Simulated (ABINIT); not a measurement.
Two runs on MgO (P6_3mc).

The structure is hexagonal, space group P6_3mc (No. 186). The conventional cell has a = 3.308 Å, b = 3.308 Å, c = 4.983 Å, α = 90.00°, β = 90.00°, γ = 120.00°. Nearest to Mg lie 4 O at 1.97 to 1.99 Å. Nearest to O lie 4 Mg at 1.97 to 1.99 Å. Farther neighbours and most contacts between anions are not listed.

```
Mg O
1.0
     3.30779    0.00000    0.00000
    -1.65389    2.86463    0.00000
     0.00000    0.00000    4.98288
Mg O
2 2
Direct
  0.33333 0.66667 0.00216
  0.66667 0.33333 0.50216
  0.33333 0.66667 0.40244
  0.66667 0.33333 0.90244
```

The cell and positions are those that the Materials Project relaxed with its own functionals (PBE, PBE+U or r2SCAN), kept fixed. This is not the form that MgO usually takes at ambient conditions.

The first (ABINIT, G0W0 on PBEsol, norm-conserving files, 3×3×2 mesh, 73 bands, screening to 130.6 eV, Godby-Needs plasmon pole) moved the gap on the mesh from 3.36 eV to 5.31 eV.

Question: What gap does the second give (ABINIT, evGW0 on PBEsol, norm-conserving files, 3×3×2 mesh, 73 bands, screening to 130.6 eV, Godby-Needs plasmon pole, carried to self-consistency)?

5.65 eV, that is +0.34 eV from the first. Updating the levels in G widens the gap a little.

The 3×3×2 mesh is coarse for this cell, which bears on the long-range parts of exchange and screening.

Wall times in the study that this comes from, which may hold more runs than are used here (ABINIT, PBEsol, MgO, 4 atoms, cutoff 38 Ha), all on 4 MPI ranks of Arm Neoverse V1, shared host:

| run | k-mesh | bands | screening cutoff | frequencies | runs | wall time |
| --- | --- | --- | --- | --- | --- | --- |
| SCF | 6×6×4 | – | – | – | 1 | 17 s |
| states at fixed density | 3×3×2 | 79 | – | – | 1 | 13 s |
| screening | 3×3×2 | 73 | 4.8 Ha | plasmon pole | 1 | 8.7 s |
| G0W0 self-energy | 3×3×2 | 73 | 4.8 Ha | plasmon pole | 1 | 3.1 s |
| evGW0 self-energy, one cycle | 3×3×2 | 73 | 4.8 Ha | plasmon pole | 3 | 34 s each |

Each time is that of one step. Some steps read the files of earlier runs, which need not all be listed here.

[Paths, hosts, dates, memory and timing lines, banners, echoed tables and standing remarks are left out of the program output.]

[Logs are printed without paths, hosts, clocks, repeated set-up lines and the standing remarks that a program may print on its own settings, such as how far it seeks lower states.]

[Runs of the session that timed out or met a known fault of the program may be left out.]

[Hosts, paths, dates, database ids (printed as entryN), source tags and the programs' standing remarks are cut or masked in the printed files.]

[G0W0 gaps are taken among the corrected bands and points alone; a level outside them can change the order at an edge.]

[Where the unnamed code stands beside ABINIT at settings called matched, ABINIT's density can come from a denser mesh and the files from another edition; pairs whose starting gaps differed by over 0.03 eV were left out, so agreement reads better than it is.]
